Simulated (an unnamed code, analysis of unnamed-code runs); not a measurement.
# Li2O (Fm-3m):In_Li, energy along the line between two charge states (+1/0), part 2 of 2

Aim: the energy curves of two charge states of In_Li in Li2O (Fm-3m) along the line between their structures, and what follows for transitions and capture. Model: a cell of 96 host atoms with 1 Li taken out and 1 In put in, both states relaxed beforehand.

unnamed code; plane-wave PAW DFT, LDA; two charge states of a defect supercell on the line between their minima, with what follows for optical transitions and capture.

So far. Step 3 (Points between and beyond the minima): On a common scale the upper curve is charge +1 with an electron at the conduction bottom, so its minimum is set 2.33 eV (gap less level) over that of charge 0. Step 4 (Analysis of the line): ΔQ = 6.097 amu½ Å, ΔR = 1.402 Å, so the mode's mass is 18.9 amu. Point groups read at 0.1 Å tolerance: 3 (lower state), -43m (upper state).

### 6. Orbitals for the electron–phonon coupling

Level of this step: plane-wave DFT on norm-conserving files, LDA; tight single point of a defect supercell with an export of orbitals (unnamed code).

The coupling needs overlaps of orbitals at neighbouring structures, which the program takes from norm-conserving runs with a tight threshold. They are made at the minimum of charge 0, the less charged state, and at four steps along the line, two short and two twice as long. The cutoff is set under the files' recommended 1143 eV to save time; its effect on the coupling is not tested here.

The input cc1.nc0/input.yaml has the atoms of cc1.q0.l0/input.yaml; these sections differ:

```yaml
crystal:
  symmetry: { detect: false }
basis:
  xc_grid: 2
  ecutwfc: 820
hamiltonian:
  xc: lda
  pseudopotentials: { kind: nc }
scf:
  occupations: { method: fermi_dirac, width: 0.01 }
  max_iter: 120
  lower_state_search: "off"
  n_extra_bands: 72
  convergence: { dr2_threshold: "1.0e-12 eV" }
output:
  orbitals: { bands: [v30, c30], seedname: "../cc1.nc0" }
  eigenstates: { localisation: true }
checkpoint:
  write: "../cc1.nc0.run"
  compress: false
  write_wavefunctions: true
  write_every: 100000
```

Left out against it: crystal.host.

Run with:

```sh
> dft run input.yaml --threads 4 --pin off --max-ram 14131MiB --backend cpu --events-out ev --progress --plain --runs-dir out
```

Numbers of over 12 decimals in the logs are rounded to 6 here.

Output:

```text
[...]
Warning: basis.ecutwfc = 820 eV is below the records' recommended 1142.878222 eV, and the density's cutoff is lower with it unless basis.ecutrho_ratio is high enough to keep the records' density cutoff: compare with a run at a higher cutoff
[...]
Crystal: 96 atoms, lattice volume = 726.043 Å³
Basis set: ecut = 820 eV, 38641 PW (Γ), exchange–correlation on 180×180×180 points (8 copies of the dense FFT grid, shifted against one another)
Bands: 269, of which v1, the nominal top of the filled ones, is band 197 counted from 1 (196 counted from 0)
Symmetry: 1 space group operations
k-points: 1
[...]
SCF iter   1: F=—  HF=-28491.090334 eV  |F-HF|=—  |Δ(HF+E_count)|=         —  Δρ=5.97e-2  dr2=1.74e1  ethr=3.10e-3  ⟨swp⟩=6.0  Hψ=1113  notcnv=0  defer=35
[...]
SCF iter  16: F=-28484.728910 eV  HF=-28484.728910 eV  |F-HF|=2.18e-11  |Δ(HF+E_count)|=    0.00e0  Δρ=1.15e-8  dr2=6.69e-13  ethr=1.00e-12  ⟨swp⟩=23.0  Hψ=2601  notcnv=0
Converged-ψ floor refinement (derivative, response, wavefunction or occupation consumer): ⟨swp⟩=12.0  Hψ=1080  notcnv=0
SCF 1 converged in 16 iterations: F = -28484.728910 eV  dr2 = 6.69e-13
SCF converged after 16 iterations
Free energy (F): -28484.728910 eV
[...]
Internal energy: -28484.728910 eV  (E = F + TS)
E sigma→0 (E₀):  -28484.728910 eV
Fermi energy:    7.036853 eV
[...]
--- Band table (eV) ---
[...]
```

It took 19 s on 4 threads of Arm Neoverse V2, shared host; peak memory 1.5 GiB; 72 s of CPU time.

Levels next to the filling edge (bands from 0):

```tsv
spin	band	energy (eV)	occupation	spread over (atoms)
both	191	2.982	2.00	24.3
both	192	2.999	2.00	19.0
both	193	3.353	2.00	38.6
both	194	3.392	2.00	35.2
both	195	3.392	2.00	35.1
both	196	6.016	2.00	9.2
both	197	8.058	0.00	29.1
both	198	8.208	0.00	71.2
both	199	8.208	0.00	71.3
both	200	9.324	0.00	63.3
both	201	9.428	0.00	44.3
```

The displaced runs:

```tsv
Q (amu½ Å)	outcome	energy less the first (meV)	time
-0.3370	converged	6.38	21 s
-0.1685	converged	1.65	20 s
0.1685	converged	1.28	19 s
0.3370	converged	5.36	18 s
```

### 7. The coupling

The slope of the matrix element between the defect level and the band-edge states, along the line, is the coupling that drives capture.

cc1.yaml

```yaml
reference: cc1.nc0.orbitals
displaced: [cc1.nc1.orbitals, cc1.nc2.orbitals, cc1.nc3.orbitals, cc1.nc4.orbitals]
states: [v8, c8]
```

Run with:

```sh
> dft overlap-orbitals cc1.yaml
```

Output:

```text
5 exports of 60 bands, 1 k-points, 1 spin channels
  cc1.nc1.orbitals: displacement 0.0775 Å, of one atom 0.0240 Å at most, of the centre of mass 0.0000 Å (removed); Q -0.33705 amu^1/2 Å
[...]
electron–phonon couplings W at the reference, in eV/(amu^1/2 Å), by a polynomial of degree 3 in Q (geometries fitted: 4); the fit error is an estimate, the difference from a quadratic fit; collinearity error 1.9e-8
k-point 0 (0.0000, 0.0000, 0.0000)
  state  energy (eV)  occupation  completeness       dE/dQ
  v8          2.9086      2.0000      0.999779    -0.01505
  v7          2.9817      2.0000      0.999484    -0.01271
  v6          2.9820      2.0000      0.999483    -0.01273
  v5          2.9992      2.0000      0.999580    -0.01527
  v4          3.3532      2.0000      0.999711    -0.00628
  v3          3.3915      2.0000      0.999702    -0.00833
  v2          3.3918      2.0000      0.999701    -0.00838
  v1          6.0160      2.0000      0.998853     0.33197
  c1          8.0578      0.0000      0.999665     0.00788
  c2          8.2076      0.0000      0.999814     0.01286
  c3          8.2084      0.0000      0.999814     0.01269
  c4          9.3244      0.0000      0.999745     0.03515
  c5          9.4278      0.0000      0.999591     0.10953
  c6          9.4296      0.0000      0.999591     0.10933
  c7          9.5176      0.0000      0.999924    -0.02273
  c8          9.9277      0.0000      0.999895     0.00452
  pair         difference (eV)         |W| |W corrected|   fit error   |W| (eV per Å of the norm)  derivative coupling of corrected W (1/(amu^1/2 Å))
  v1 c1                 2.0418    0.107072      0.110024    0.000110                     0.465764             0.053886
[...]
c2 c5                 1.2202    0.054907      0.055428    0.000101                     0.238844             0.045426
[...]
largest fit error between levels: 0.000142 eV/(amu^1/2 Å)
written to cc1.orbital_overlaps
```

Wall time 0.16 s (4 threads).

W = d⟨defect|H|band⟩/dQ in eV amu⁻½ Å⁻¹, root mean square over the states named: the first spread-out states under and over the defect level, with partners within 0.06 eV, five at most; they need not be the host's band edges:

```tsv
carrier	spin	defect level	edge states	|W|	|W| with the projectors' correction	fit error	slope of the defect level (same unit)
hole	both	v1	v2 v3 v4	0.00109	5.0e-4	6.4e-6	0.332
electron	both	v1	c2 c3	3.3e-4	3.3e-4	5.2e-7	0.332
```

The largest couplings of the defect level to single states of the window: c1 (+2.04 eV) 0.11, c4 (+3.31 eV) 0.094, c7 (+3.50 eV) 0.025, v5 (-3.02 eV) 0.0072, v4 (-2.66 eV) 8.7e-4.

### 8. Masses of the carriers

A charged centre draws or repels the carrier, by a factor that depends on its mass.

masses/input.yaml

```yaml
crystal:
  lattice:
    - [0.0, 2.2469539386, 2.2469539386]
    - [2.2469539386, 0.0, 2.2469539386]
    - [2.2469539386, 2.2469539386, 0.0]
  atoms:
    - { symbol: Li, position: [0.75, 0.75, 0.75] }
    - { symbol: Li, position: [0.25, 0.25, 0.25] }
    - { symbol: O, position: [0.0, 0.0, 0.0] }
basis:
  ecutwfc: 420
  xc_grid: 2
hamiltonian:
  xc: lda
kpoints:
  mp_grid: { grid: [11, 11, 11] }
scf:
  occupations: { method: fixed }
  n_extra_bands: 6
  self_checks: high
output:
  eigenstates:
    kpoints:
      - [0.0, 0.0, 0.0]
      - [0.0, 0.01072841, 0.01072841]
      - [0.0, -0.01072841, -0.01072841]
      - [0.01072841, 0.0, 0.01072841]
      - [-0.01072841, 0.0, -0.01072841]
      - [0.01072841, 0.01072841, 0.0]
      - [-0.01072841, -0.01072841, 0.0]
      - [0.0, 0.5, 0.5]
      - [0.0, 0.51072841, 0.51072841]
      - [0.0, 0.48927159, 0.48927159]
      - [0.01072841, 0.5, 0.51072841]
      - [-0.01072841, 0.5, 0.48927159]
      - [0.01072841, 0.51072841, 0.5]
      - [-0.01072841, 0.48927159, 0.5]
checkpoint:
  read: "../edges.run"
```

Run with:

```sh
> dft run input.yaml --threads 4 --pin off --max-ram 14131MiB --backend cpu --events-out ev --progress --plain --runs-dir out
```

Output:

```text
[...]
Crystal: 3 atoms, lattice volume = 22.689 Å³
Basis set: ecut = 420 eV, 459 PW (Γ), exchange–correlation on 48×48×48 points (8 copies of the dense FFT grid, shifted against one another)
Bands: 12, of which v1, the nominal top of the filled ones, is band 6 counted from 1 (5 counted from 0)
Symmetry: 48 space group operations
[...]
k-points: 56 of 1331
[...]
SCF converged after 2 iterations
Free energy (F): -961.920966 eV
[...]
Internal energy: -961.920966 eV  (E = F + TS)
E sigma→0 (E₀):  -961.920966 eV
Fermi energy:    3.143898 eV
[...]
--- Band table (eV; the first three rows and the last of 56) ---
  k-point 0: bands = [... 2 lower, -12.0921, 3.1439, 3.1439, 3.1439, 9.0215, 15.2082, 15.2082, 15.2082, ... 2 higher]
  k-point 1: bands = [... 2 lower, -12.0770, 2.8409, 3.0992, 3.0992, 9.2355, 15.2695, 15.3443, 15.3443, ... 2 higher]
  [... further k-points left out ...]
```

Wall time 0.3 s (4 threads); peak memory 0.25 GiB.

Second differences of the edge levels at 0.03 Å⁻¹, averaged as inverse masses over directions and degenerate bands, give 0.49 mₑ for electrons and 1.33 mₑ for holes (no spin–orbit coupling). They enter the Sommerfeld factor and the thermal velocity alone.

### 9. Capture of an electron, charge +1 to 0

The curves, the energy released (gap less level) and the coupling give the rate of capture by emission of many phonons. The lines are broadened by 0.8 of the final state's quantum from a parabola through all points (the command fits its own curves, starred points included); the degeneracy counts equivalent final structures from the two point groups.

cc1.electron.yaml

```yaml
curves:
  runs:
    initial: [cc1.qp1_M1.lm0.4.run, cc1.qp1_M1.l0.run, cc1.qp1_M1.l0.5.run, cc1.qp1_M1.l1.run, cc1.qp1_M1.l1.4.run]
    final: [cc1.q0.lm0.4.run, cc1.q0.l0.run, cc1.q0.l0.5.run, cc1.q0.l1.run, cc1.q0.l1.4.run]
energy_released: "2.331 eV"
coupling: 0.000334
coupling_at: final
degeneracy: 8
carrier:
  effective_mass: 0.494
  charge_ratio: -1
  epsilon: 6.74
temperatures: [150, 200, 300, 350, 500, 600]
broadening: "9.5 meV"
```

Run with:

```sh
> dft capture-carriers cc1.electron.yaml
```

Output:

```text
initial          Q = 5.2067 u^1/2 Å, phonon energy 0.01648 eV, fitted to 0.04026 eV r.m.s.
final            Q = 0.6033 u^1/2 Å, phonon energy 0.01181 eV, fitted to 0.08404 eV r.m.s.
crossing         none
off the line     0.0000 u^1/2 Å at the most
volume           726.04 Å^3
   T (K)   rate (1/s)   Sommerfeld   C (cm^3/s)     σ (cm^2)
   150.0  <1.1074e-11     2.3987e1  <1.9285e-31  <1.6413e-38
   200.0  <1.1074e-11     2.0773e1  <1.6701e-31  <1.2310e-38
   300.0  <1.1074e-11     1.6962e1  <1.3637e-31  <8.2067e-39
   350.0  <1.1074e-11     1.5704e1  <1.2626e-31  <7.0345e-39
   500.0  <1.1074e-11     1.3141e1  <1.0565e-31  <4.9249e-39
   600.0  <1.1074e-11     1.1998e1  <9.6464e-32  <4.1048e-39
note: cc1.q0.l0.run: the other state has another charge; in a polar crystal, type polar_host for the relaxation beyond the cell
```

Elapsed: 0.46 s, on 4 threads.

The fitted parabolas miss points or take in starred ones, and a rate that needs many phonons depends steeply on them.

### 10. Capture of a hole, charge 0 to +1

The curves, the energy released (the level) and the coupling give the rate of capture by emission of many phonons. The lines are broadened by 0.8 of the final state's quantum from a parabola through all points (the command fits its own curves, starred points included); the degeneracy counts equivalent final structures from the two point groups.

cc1.hole.yaml

```yaml
curves:
  runs:
    initial: [cc1.q0.lm0.4.run, cc1.q0.l0.run, cc1.q0.l0.5.run, cc1.q0.l1.run, cc1.q0.l1.4.run]
    final: [cc1.qp1_M1.lm0.4.run, cc1.qp1_M1.l0.run, cc1.qp1_M1.l0.5.run, cc1.qp1_M1.l1.run, cc1.qp1_M1.l1.4.run]
energy_released: "2.628 eV"
coupling: 0.000505
coupling_at: initial
degeneracy: 1
carrier:
  effective_mass: 1.329
  charge_ratio: 0
  epsilon: 6.74
temperatures: [100, 200, 250, 300, 400, 700]
broadening: "11.6 meV"
```

Run with:

```sh
> dft capture-carriers cc1.hole.yaml
```

Output:

```text
initial          Q = 5.4940 u^1/2 Å, phonon energy 0.01181 eV, fitted to 0.08404 eV r.m.s.
final            Q = 0.8907 u^1/2 Å, phonon energy 0.01648 eV, fitted to 0.04026 eV r.m.s.
crossing         Q = 10.6053 u^1/2 Å, 0.4362 eV over the initial minimum, past the computed points
off the line     0.0000 u^1/2 Å at the most
volume           726.04 Å^3
   T (K)   rate (1/s)   Sommerfeld   C (cm^3/s)     σ (cm^2)
   100.0    3.2905e-7     1.0000e0   2.3890e-28   4.0844e-35
   200.0     3.9955e0     1.0000e0   2.9009e-21   3.5069e-28
   250.0     2.6121e2     1.0000e0   1.8965e-19   2.0507e-26
   300.0     4.8821e3     1.0000e0   3.5446e-18   3.4987e-25
   400.0     2.1477e5     1.0000e0   1.5594e-16   1.3330e-23
   700.0     3.0871e7     1.0000e0   2.2413e-14   1.4483e-21
note: cc1.qp1_M1.l1.run: the other state has another charge; in a polar crystal, type polar_host for the relaxation beyond the cell
```

It took 0.28 s on 4 threads.

The fitted parabolas miss points or take in starred ones, and a rate that needs many phonons depends steeply on them.

### 11. Summary of results

```
level (plus 1/0) above the valence top      : 2.63 eV
ΔQ                                          : 6.10 amu½ Å
relaxation energy of charge plus 1          : 0.78 eV
relaxation energy of charge 0               : 0.69 eV
effective phonon of charge 0                : 12 meV
Huang–Rhys factor of charge 0               : 58.3
vertical level, plus 1 to 0                 : 3.72 eV above the valence top
vertical level, 0 to plus 1                 : 1.44 eV above the valence top
coupling to the filled band states v2 v3 v4 : 5.0e-4 eV amu⁻½ Å⁻¹
coupling to the empty band states c2 c3     : 3.3e-4 eV amu⁻½ Å⁻¹
```

In words: A change of charge +1/0 moves the atoms by ΔQ = 6.10 amu½ Å and the cell's lattice takes up 0.78 eV (charge +1) and 0.69 eV (charge 0). From the lower to the upper state's minimum the largest moves are 0.33 to 0.43 Å, by 3 Li, 1 In and 3 O atoms, 0.5 to 2.6 Å from the defect's centre. One parabola misses the points of the upper and lower curves by much, through anharmonicity or a point on another state, so phonon energy and S are rough. From the cell's curves alone, an electron falling from the conduction bottom emits at 1.64 eV, and lifting it back takes 3.11 eV. For +1 to 0, the corrected one-particle levels (2.63 and 4.78 eV) miss the vertical level from total energies (3.72 eV) by up to 1.09 eV; LDA's curvature in the occupation and the error of the finite-size corrections both go into that miss. For 0 to +1, the corrected one-particle levels (2.56 and 0.32 eV) miss the vertical level from total energies (1.44 eV) by up to 1.12 eV; LDA's curvature in the occupation and the error of the finite-size corrections both go into that miss. With the corrections the emission is 1.24 eV, not 1.64: the difference comes from what the ions beyond the cell would take up later and the corrections and alignments at the two structures. Along this line the defect level barely couples to the empty band states taken, so the printed electron coefficient (at most 1.4e-31 cm³/s at 300 K) isn't taken as a result: other states of the band, or modes off this line, can couple more. Along this line the defect level barely couples to the filled band states taken, so the printed hole coefficient (3.5e-18 cm³/s at 300 K) isn't taken as a result: other states of the band, or modes off this line, can couple more. One coordinate stands for all modes. Where the curves cross high up or not at all, a rate falls steeply with the energy released, so the functional's gap error can move it by orders of magnitude. Ions beyond the cell can't answer the change of charge, so relaxation energies and S on the line, which come from uncorrected cell energies, are too small in ionic hosts, in small cells by a factor that can pass two. The runs told in this session's steps took 3.4 min of wall time together, on 4 threads. Keep in mind: sampling at the zone centre alone can move energies of charged and open-shell states by tenths of an eV or more in cells of this size; the images are only 9.0 Å apart; LDA makes the gap too small and tends to spread out bound carriers; spin–orbit coupling, which can matter with heavy atoms, is left out.

[Logs are printed without paths, hosts, clocks, repeated set-up lines and the standing remarks that a program may print on its own settings, such as how far it seeks lower states.]

[Hosts, paths, dates, database ids (printed as entryN), source tags and the programs' standing remarks are cut or masked in the printed files.]

[For some hosts the program warned that the k-mesh of the response run may be too coarse for force constants and the static dielectric constant; such warnings are not shown here.]
